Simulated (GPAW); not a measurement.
Two runs for the Ru L₃ edge of atom 2 in BaP2Ru2 (I4/mmm). Run A: GPAW, LDA, excited-electron core hole (neutral cell), 20-atom cell with 6.8 Å between holes, 4×4×4 k points, dipole transitions, Gaussian full width 2 eV up to 4 eV, rising linearly to 3.5 eV at 25 eV. Run B differs in one choice.

Energy from the lowest empty level; intensity scaled to a mean of 1 over the first 20 eV:

```
E (eV)     A     B
  -2.0  0.01  0.04
  -1.4  0.09  0.21
  -0.8  0.36  0.74
  -0.2  1.02  1.70
   0.4  1.95  2.57
   1.0  2.56  2.69
   1.6  2.42  2.15
   2.2  1.87  1.62
   2.8  1.49  1.38
   3.4  1.40  1.34
   4.0  1.38  1.33
   4.6  1.29  1.24
   5.2  1.11  1.07
   5.8  0.93  0.90
   6.4  0.84  0.83
   7.0  0.84  0.85
   7.6  0.89  0.90
   8.2  0.93  0.95
   8.8  0.94  0.94
   9.4  0.91  0.90
  10.0  0.85  0.83
  10.6  0.78  0.78
  11.2  0.75  0.76
  11.8  0.74  0.75
  12.4  0.74  0.73
  13.0  0.71  0.69
  13.6  0.66  0.64
  14.2  0.61  0.59
  14.8  0.57  0.56
  15.4  0.55  0.56
  16.0  0.56  0.58
  16.6  0.58  0.61
  17.2  0.61  0.63
  17.8  0.64  0.66
  18.4  0.65  0.67
  19.0  0.66  0.67
  19.6  0.65  0.65
  20.2  0.64  0.64
  20.8  0.63  0.63
  21.4  0.62  0.62
  22.0  0.61  0.62
  22.6  0.61  0.62
  23.2  0.62  0.62
  23.8  0.62  0.62
  24.4  0.61  0.61
  25.0  0.60  0.60
  25.6  0.59  0.59
  26.2  0.59  0.59
  26.8  0.58  0.59
  27.4  0.58  0.59
  28.0  0.59  0.59
  28.6  0.59  0.59
  29.2  0.58  0.59
  29.8  0.57  0.57
  30.4  0.55  0.55
  31.0  0.54  0.54
  31.6  0.52  0.53
```

**Question.** What was changed?
a) the volume of the cell
b) the size of the supercell
c) the broadening
d) the plane-wave cutoff

(b): run B changes the supercell atoms from 20 to 5, and the k mesh follows the cell. Against the first run the r.m.s. difference is 15 %. A shift of -0.4 eV leaves 4 %. The highest intensity below 24 eV goes from 1.2 eV (2.60) to 0.8 eV (2.75). Other settings could leave a like mark; this is the one that was changed.

What the underlying runs cost (GPAW, LDA, BaP2Ru2, cutoff 430 eV), all on 4 MPI ranks of Arm Neoverse V2, shared host:

| run | atoms | k-mesh | spectrum's k-mesh | empty bands | core hole | wall time |
| --- | --- | --- | --- | --- | --- | --- |
| SCF | 5 | 9×9×9 | – | – | – | 71 s |
| core-level spectrum | 20 | 4×3×3 | 4×4×4 | 281 | XCH | 25 min |
| core-level spectrum (altered settings) | 5 | 6×6×6 | 7×7×7 | 73 | XCH | 99 s |

[Banner, clock and machine lines of the logs are left out without a mark of their own.]

[Logs are printed without paths, hosts, clocks, repeated set-up lines and the standing remarks that a program may print on its own settings, such as how far it seeks lower states.]

[Hosts, paths, dates, database ids (printed as entryN), source tags and the programs' standing remarks are cut or masked in the printed files.]

[Lists of maxima count a maximum above −3 eV only where it reaches 4 % of the highest in the window and stands out from its surroundings by 2 % of it (1.5 % where it reaches 55 %); shoulders and weaker maxima are passed over, and of the rest the first, up to two pre-edge ones and the few strongest are named.]
